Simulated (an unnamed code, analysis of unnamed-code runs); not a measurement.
# Charge state 0 of H_O in Al2O3 (R-3c), part 2 of 2

One charge state (0) of a hydrogen on a lattice site in Al2O3 (R-3c), run in a cell of 80 host atoms with 1 O taken out and 1 H put in.

unnamed code; plane-wave PAW DFT, r2SCAN; relaxation and single points of a defect supercell.

So far: Set-up; Relaxation, r2SCAN.

## (3) Single point

Level of this step: plane-wave PAW DFT, r2SCAN; single point of a neutral defect supercell on the structure relaxed with r2SCAN (unnamed code).

This run also reports how far each state near the gap is spread, and the spin density at the nuclei.

Input file q0_M1.point/input.yaml:

```yaml
crystal:
  checkpoint: "../q0_M1.relax_smeared.run"
  host: checkpoint
basis:
  ecutwfc: 500
  xc_grid: 2
hamiltonian:
  xc: r2scan
kpoints:
  mp_grid: { grid: [1, 1, 1] }
magnetization:
  spin_polarized: true
  initial_magnetization: 1
  spin_locking: { lock_magnetization: hard }
scf:
  occupations: { method: fermi_dirac, width: 0.01 }
  max_iter: 100
output:
  forces: true
  eigenvalues: true
  charged_corrections:
    epsilon: [3.26, 3.26, 3.22]
    static_epsilon: [9.13, 9.13, 11.02]
    defect_position: [0.528174, 0.375, 0.721826]
  eigenstates: { localisation: true }
  populations: true
  efg: {}
  band_densities: [{ bands: [v1, v1] }, { bands: [c1, c1] }]
  write_density: true
  write_potential: true
  volumetric_format: npy
checkpoint:
  read: "../q0_M1.relax_smeared.run"
  write: "../q0_M1.point.run"
  compress: false
  write_wavefunctions: false
  write_every: 100000
```

Launch:

```console
dft run input.yaml --threads 4 --pin off --max-ram 14131MiB --backend cpu --events-out ev --progress --plain --runs-dir out
```

Numbers of over 12 decimals in the logs are rounded to 6 here.

Output:

```text
[...]
crystal.checkpoint: the structure is that of <dir>, a `relax` run, at its step 12: its result, under r2scan at a charge of 0 e; 80 atoms read, 0 with a starting moment; crystal.structure_sha256 for this input is
[...]
Crystal: 80 atoms, lattice volume = 679.633 Å³
Basis set: ecut = 500 eV, 17281 PW (Γ), exchange–correlation on 150×150×150 points (8 copies of the dense FFT grid, shifted against one another)
Bands: 270, of which v1, the nominal top of the filled ones, is band 190 counted from 1 (189 counted from 0)
Symmetry: 1 space group operations
[...]
k-points: 1
[...]
Stability of the state it starts from, as read at its close in the collinear treatment: not read, because the mixer in use, unlike msr1, does not test its closes by its own steps (another_mixer); its run was given moments
Starting moments: Σ|m| = 1 μB on 80 of 80 sites; this step starts from the density that it was given
[...]
SCF iter   1: F=—  HF=-44166.000457 eV  |F-HF|=—  |Δ(HF+E_count)|=         —  Δρ=9.95e-7 (↑9.86e-7 ↓9.95e-7)  dr2=1.59e-8  dr2_τ=2.74e-10  dr2_m=1.28e-11  M=1.000 μB ∫|m|=1.093 μB  β_m=1.20  ethr=1.33e-11  ⟨swp⟩=3.5  Hψ=1272  notcnv=0
[...]
SCF iter   2: F=-44166.000457 eV  HF=-44166.000457 eV  |F-HF|=2.01e-9  |Δ(HF+E_count)|=   1.98e-9  Δρ=7.41e-7 (↑7.37e-7 ↓7.41e-7)  dr2=9.00e-9  dr2_τ=1.56e-10  dr2_m=3.81e-12  M=1.000 μB ∫|m|=1.093 μB  ethr=4.20e-12  ⟨swp⟩=6.5  Hψ=2031  notcnv=0
SCF 1 converged in 2 iterations: F = -44166.000457 eV  dr2 = 9.00e-9
[...]
this state was not tested for a lower state beside it, because the mixer in use, unlike msr1, does not test its closes by its own steps (another_mixer; see scf.mixing.algorithm and scf.lower_state_search)
SCF converged after 2 iterations
Magnetization: 1.0000 μB (190.0000 up, 189.0000 down)
Absolute magnetization: 1.1000 μB (∫|ρ↑−ρ↓|, with the PAW one-centre terms)
[...]
Per-site moments (μB) at R_I (Å): [(-3.958389965133843e-5, 0.760965), (0.000699759, 0.763204), (9.169660927436551e-5, 0.764698), [... 77 left out ...]
Free energy (F): -44166.000457 eV
[...]
Internal energy: -44166.000457 eV  (E = F + TS)
E sigma→0 (E₀):  -44166.000457 eV
Fermi energy:    13.527389 (↑ 13.626153, ↓ 10.821700) eV
[...]
--- Forces (eV/Å), atoms counted from 1 ---
  atom   1  Al    -0.00052146     0.00034366    -0.00011986
  atom   2  Al     0.00119379     0.00023579     0.00007487
  [... 3 atoms left out ...]
  atom   6  O     -0.00129976     0.00055845     0.00067629
  [... 4 atoms left out ...]
  atom  11  Al     0.00184430    -0.00157233     0.00053097
  [... 1 atom left out ...]
  atom  13  Al    -0.00092147     0.00033851    -0.00277040
  [... 1 atom left out ...]
  atom  15  O      0.00100699     0.00099151    -0.00056397
  [... 22 atoms left out ...]
  atom  38  O      0.00246762    -0.00069409    -0.00265570
  atom  39  O      0.00125931    -0.00143797     0.00105917
  [... 12 atoms left out ...]
  atom  52  Al    -0.00009423    -0.00014570     0.00145353
  [... 4 atoms left out ...]
  atom  57  O     -0.00051354     0.00074117    -0.00027412
  [... 2 atoms left out ...]
  atom  60  H      0.00171906     0.00169376     0.00118388
  [... 13 atoms left out ...]
  atom  74  Al    -0.00095563     0.00046174    -0.00466756
  [... 6 atoms left out ...]
  max |Σ_I F_I| component: 2.04e-3 eV/Å
--- PAW observables at the nuclei: V_zz in 10²¹ V/m², potentials from the cell's mean, atoms counted from 1 ---
  [... 10 lines on atoms farther from the defect left out ...]
  atom   6  O  V_zz =    -4.044546   η = 0.3906   by run symmetry: allowed
            electrostatic potential = -625.376884 V   contact ρ = 2149.527952 e/Å³   contact ρ_s (e/Å³): all electrons +0.455258, valence +0.475820
  [... 8 lines on atoms farther from the defect left out ...]
  atom  11  Al V_zz =    +1.256373   η = 0.1786   by run symmetry: allowed
[...]
atom  13  Al V_zz =    +1.274331   η = 0.5226   by run symmetry: allowed
[...]
atom  15  O  V_zz =    -3.740948   η = 0.4916   by run symmetry: allowed
[...]
atom  38  O  V_zz =    -3.276837   η = 0.2761   by run symmetry: allowed
[...]
atom  39  O  V_zz =    -4.101860   η = 0.3163   by run symmetry: allowed
[...]
atom  52  Al V_zz =    -1.683350   η = 0.7077   by run symmetry: allowed
[...]
atom  57  O  V_zz =    -3.774888   η = 0.4958   by run symmetry: allowed
[...]
atom  60  H  V_zz =    +0.864595   η = 0.2755   by run symmetry: allowed
[...]
atom  74  Al V_zz =    -1.885168   η = 0.3729   by run symmetry: allowed
[...]
--- Band table (eV) ---
[...]
--- Löwdin populations: 80 sites ---
  site symbol       q [e]    m [muB]
     0     Al      1.6437    -0.0004
     1     Al      1.6484     0.0030
  [... 3 atoms left out ...]
     5      O      6.8300     0.0203
  [... 4 atoms left out ...]
    10     Al      1.6912     0.0154
  [... 1 atom left out ...]
    12     Al      1.7832     0.1991
  [... 1 atom left out ...]
    14      O      6.8360     0.0090
  [... 22 atoms left out ...]
    37      O      6.8461     0.0259
    38      O      6.8339     0.0007
  [... 12 atoms left out ...]
    51     Al      1.9131     0.3853
  [... 4 atoms left out ...]
    56      O      6.8368    -0.0002
  [... 2 atoms left out ...]
    59      H      1.2384     0.0096
  [... 13 atoms left out ...]
    73     Al      1.7614     0.0817
  [... 6 atoms left out ...]
  spilling = 0.008312 (of n_electrons = 379.000000)
--- Band densities, each state counted as filled ---
  window                                       electrons  max residual (eV)  cut levels
  bands: [v1, v1]                    1.000000 + 1.000000             2.0e-5           0
  bands: [c1, c1]                    1.000000 + 1.000000             3.2e-5           0
```

Run time: 28 s. Hardware: 4 threads of Arm Neoverse V1, shared host; peak memory 1.7 GiB; 1.8 min of CPU time.

From eigenstates.tsv, first k-point; energies on the run's zero. The participation number counts the atoms that a state is spread over, of 80; bands count from 0.

| spin | band | energy (eV) | occupation | participation | largest share on | share |
| --- | --- | --- | --- | --- | --- | --- |
| down | 183 | 6.978 | 1.00 | 28.8 | O70 | 0.08 |
| down | 184 | 7.020 | 1.00 | 26.0 | O19 | 0.09 |
| down | 185 | 7.066 | 1.00 | 32.5 | H60 | 0.09 |
| down | 186 | 7.174 | 1.00 | 48.6 | O28 | 0.03 |
| down | 187 | 7.195 | 1.00 | 35.7 | O18 | 0.07 |
| down | 188 | 7.258 | 1.00 | 41.0 | O38 | 0.06 |
| down | 189 | 14.385 | 0.00 | 46.1 | Al52 | 0.07 |
| down | 190 | 14.981 | 0.00 | 15.3 | H60 | 0.16 |
| down | 191 | 15.620 | 0.00 | 9.4 | H60 | 0.26 |
| down | 192 | 16.105 | 0.00 | 13.4 | H60 | 0.21 |
| down | 193 | 16.966 | 0.00 | 65.2 | O70 | 0.02 |
| up | 184 | 7.000 | 1.00 | 26.7 | O19 | 0.09 |
| up | 185 | 7.021 | 1.00 | 34.1 | O38 | 0.07 |
| up | 186 | 7.165 | 1.00 | 47.4 | O19 | 0.03 |
| up | 187 | 7.173 | 1.00 | 44.0 | O18 | 0.05 |
| up | 188 | 7.226 | 1.00 | 48.3 | O26 | 0.04 |
| up | 189 | 12.670 | 1.00 | 7.1 | H60 | 0.24 |
| up | 190 | 14.582 | 0.00 | 78.9 | O30 | 0.01 |
| up | 191 | 15.357 | 0.00 | 9.9 | H60 | 0.24 |
| up | 192 | 15.709 | 0.00 | 11.7 | H60 | 0.23 |
| up | 193 | 16.953 | 0.00 | 62.7 | O70 | 0.03 |
| up | 194 | 17.021 | 0.00 | 62.8 | O78 | 0.03 |

Under r2SCAN at the zone centre alone, the highest filled state is spin up, spread over 7 of 80 atoms, and the lowest empty one, 1.71 eV above it, is spin down, spread over 46 of 80 atoms.

Valence electrons by atom (Löwdin), nearest atoms first, with the excess over far atoms of the same element, which can also hold differences between inequivalent host sites (the log counts sites from 0):

| atom | distance from the centre (Å) | electrons | excess |
| --- | --- | --- | --- |
| H60 | 0.41 | 1.238 | - |
| Al52 | 1.91 | 1.913 | 0.267 |
| Al74 | 1.97 | 1.761 | 0.116 |
| Al11 | 1.98 | 1.691 | 0.046 |
| Al13 | 2.00 | 1.783 | 0.138 |
| O39 | 2.48 | 6.834 | -0.004 |
| O6 | 2.50 | 6.830 | -0.008 |
| O57 | 2.67 | 6.837 | -0.001 |

The largest moments in the atoms' spheres: O18 0.07, Al52 0.07, H60 0.05, Al13 0.03, O38 0.03, O47 0.02 μB.

Contact couplings A = (2/3) μ0 ge μB gN μN ρs / (2S h), for each element's most abundant magnetic isotope:

| atom | isotope | distance from the centre (Å) | contact spin density (e/Å³) | A (MHz) |
| --- | --- | --- | --- | --- |
| Al52 | 27Al | 1.91 | 4.96 | 856.3 |
| Al13 | 27Al | 2.00 | 1.83 | 315.7 |
| Al74 | 27Al | 1.97 | 1.41 | 243.8 |
| O18 | 17O | 2.78 | 1.51 | -135.6 |
| H60 | 1H | 0.41 | 0.116 | 77.0 |
| O59 | 17O | 2.91 | 0.537 | -48.3 |
| Al31 | 27Al | 4.39 | 0.241 | 41.6 |
| O47 | 17O | 2.76 | 0.463 | -41.6 |
| O6 | 17O | 2.50 | 0.455 | -40.9 |
| O38 | 17O | 2.72 | 0.421 | -37.8 |

Spin density in the bc plane at fractional x = 0.528, through the centre, with atoms of O and Al and H within 0.45 Å of it.

Ten even steps from '_' (-0.01 e/Å³) to '@' (0.20 e/Å³), each cell a mean:
```
__________________________________________________________
__________________________________________________________
________........__________________________________________
________..----::..______..________________________________
____....__--****==..____....______________________________
____..--..::##@@%%--____----::____..______________________
______....__==%%@@**..__==**++::____..____________....____
____________..==****--__..==**==::________________________
______________..::--::..__..--==::________________________
__________________......____......________________________
__________________________________________________________
__________________________________________________________
__________________________________________________________
__________________________________________________________
__________________________________________________________
__________________________________________________________
__________________________________________________________
__________________________________________________________
__________________________________________________________
__________________________________________________________
__________________________________________________________
__________________________________________________________
__________________________________________________________
__________________________________________________________
```
Columns run along b (10.3 Å), rows up along c (10.3 Å). Atoms in or near the plane, at fractional coordinates: O at (0.13, 0.28), O at (0.62, 0.28), O at (0.63, 0.78), Al at (0.08, 0.07), O at (0.37, 0.22), Al at (0.07, 0.57), H at (0.42, 0.72), Al at (0.57, 0.08), O at (0.88, 0.22), Al at (0.59, 0.57), O at (0.87, 0.72).

Electrostatic potential energy in the bc plane at fractional x = 0.528, through the centre, with atoms of O and Al and H within 0.45 Å of it. With pseudopotentials it is smooth inside the atoms' cores, unlike the true potential.

Ten even steps from '0' (-25 eV) to '9' (13 eV), each cell a mean:
```
99987788877899999887888767899
99999999876678999999998765689
99999999986557899999999865568
99999999997656898999999987668
85479999999877885358899757888
85126889998668886105888400488
87535888999305888624788600048
55678888999845765678888861027
44557899999998754457899998777
55654799999999855654799999998
75554588999999975554588999999
98654688778999998654678789999
99987888877899999987788767899
99999999875678999999998866689
99999999976557999999999875568
89999999987667898999999987667
86458889866777884368899757778
87104888710268884016888400488
88622788830017877425888600048
65677888883005655678888861027
54456899999767644457999998667
64654789999999755645899999998
85554589999999975544788999999
98654578878999997655788789999
```
Columns run along b (10.3 Å; values clipped at the 3rd and 97th percentile), rows up along c (10.3 Å). Atoms in or near the plane, at fractional coordinates: O at (0.13, 0.28), O at (0.62, 0.28), O at (0.63, 0.78), Al at (0.08, 0.07), O at (0.37, 0.22), Al at (0.07, 0.57), H at (0.42, 0.72), Al at (0.57, 0.08), O at (0.88, 0.22), Al at (0.59, 0.57), O at (0.87, 0.72).

Valence density in the bc plane at fractional x = 0.528, through the centre, with atoms of O and Al and H within 0.45 Å of it. It is the smooth field of the valence electrons, not physical close to the nuclei.

Ten steps, logarithmic in the rise over the least value, from '_' (0.0 e/Å³) to '@' (6.9 e/Å³), each cell a mean:
```
____..::::::::--==++++==::________..::::::::--++++==--..__
______....::::::::======--....______........::--====--::..
::::..............::::--::::::::::............::::::::::::
======--::..........::::::::--==++==--::....::------::::--
++**##**==::::::::::------::--==**##**==::::==++**++==::--
==**%%##**==--------==++++----==**%%%%**==--==##@@@@##==--
--==**##**==----------++**++==--==**####++----**%%@@@@##==
----==++++==--::::::::--++++==----==++++==--::--**%%%%##++
--....::----::::::......::--==--::..::----::::..--==****++
::..__..::::::----::..____..::::..__..::::----::....::----
..........::--======::..______..........::--====--::..__..
__....::::::--==++++==::..______..::::::::--==++++==::____
____..::::::::--==++++==::________..::::::::--++++++--..__
______........::::--==--::..________....::..::--====--::..
::::..............::::::::::::::::............::::::::::::
--====--::....::------::::::--==++==--......::------::::::
==**##**==::::--++****++--::--++####**--::::==++**++==::::
--++##%%##==----++%%@@%%**--::==##%%%%**--::==**%%@@##==::
::==**####++----==##@@@@%%++----++**##**==----**%%@@@@##==
--::--++++++--::::==##@@%%**==::--==++++==::::--**%%@@##++
--....::----::::..::==++**++==::..::------::::..--==****++
::..__....::::::::::..::------::..__..::::----::....::----
..........::--======::..__............::::--====--::..__..
__....::::::--==++++==--..______..::::::::--==++++--..____
```
Columns run along b (10.3 Å), rows up along c (10.3 Å). Atoms in or near the plane, at fractional coordinates: O at (0.13, 0.28), O at (0.62, 0.28), O at (0.63, 0.78), Al at (0.08, 0.07), O at (0.37, 0.22), Al at (0.07, 0.57), H at (0.42, 0.72), Al at (0.57, 0.08), O at (0.88, 0.22), Al at (0.59, 0.57), O at (0.87, 0.72).

From the caveats of place-levels on the r2SCAN run of this state at the zone centre alone, each cut to its opening words:

- charge 0 (1 μB): its only k-point is the zone centre, where a defect's energies can be off by tenths of an eV or more
- charge 0 (1 μB): its displacements don't fall off away from the defect: farther atoms stand 0.014 Å off the host's places
- charge 0 (1 μB): flagged: stability check not made

## (4) What came out

| Quantity | Value |
| --- | --- |
| charge | 0 |
| total moment | 1.00 μB, locked in the input |
| energy gained in the first finished relaxation of this state as set up | 2.54 eV, from the randomly displaced start |
| largest displacement from the ideal sites | 0.41 Å |
| neighbours of H60 | Al 1.64, Al 1.81, Al 2.26, Al 2.27, O 2.33, O 2.40 Å |
| move of H60 off its site | 0.41 Å |
| highest filled state at the first k-point | spin up, spread over 7 of 80 atoms |
| lowest empty state at the first k-point | 1.71 eV above it, spin down, spread over 46 of 80 atoms |
| largest contact hyperfine coupling | 856 MHz (27Al, Al52) |

At charge 0 the cell relaxes by 2.54 eV from its start (a figure that depends in part on that start) in its first finished relaxation; after the last one (r2SCAN) atoms stand up to 0.41 Å from the ideal sites; at the first k-point the highest filled state is spread over 7 of 80 atoms and the lowest empty one lies 1.71 eV above it. place-levels (r2SCAN) holds charge 0 at 1 μB, and puts (+1/0) at 6.24 eV above the valence top, with a gap of 7.14 eV. The energy fell by 2.537 eV from the randomly displaced start; against the sites as typed, H60 ends farthest off, by 0.41 Å, once the mean shift is taken out. Limits: sampling at the zone centre alone can move energies of charged and open-shell states by tenths of an eV or more in cells of this size; r2SCAN makes the gap too small and tends to spread out bound carriers.

[Logs are printed without paths, hosts, clocks, repeated set-up lines and the standing remarks that a program may print on its own settings, such as how far it seeks lower states.]

[Hosts, paths, dates, database ids (printed as entryN), source tags and the programs' standing remarks are cut or masked in the printed files.]

[A defect's name tells the site on which it was built; relaxed atoms can leave that site.]

[For some hosts the program warned that the k-mesh of the response run may be too coarse for force constants and the static dielectric constant; such warnings are not shown here.]
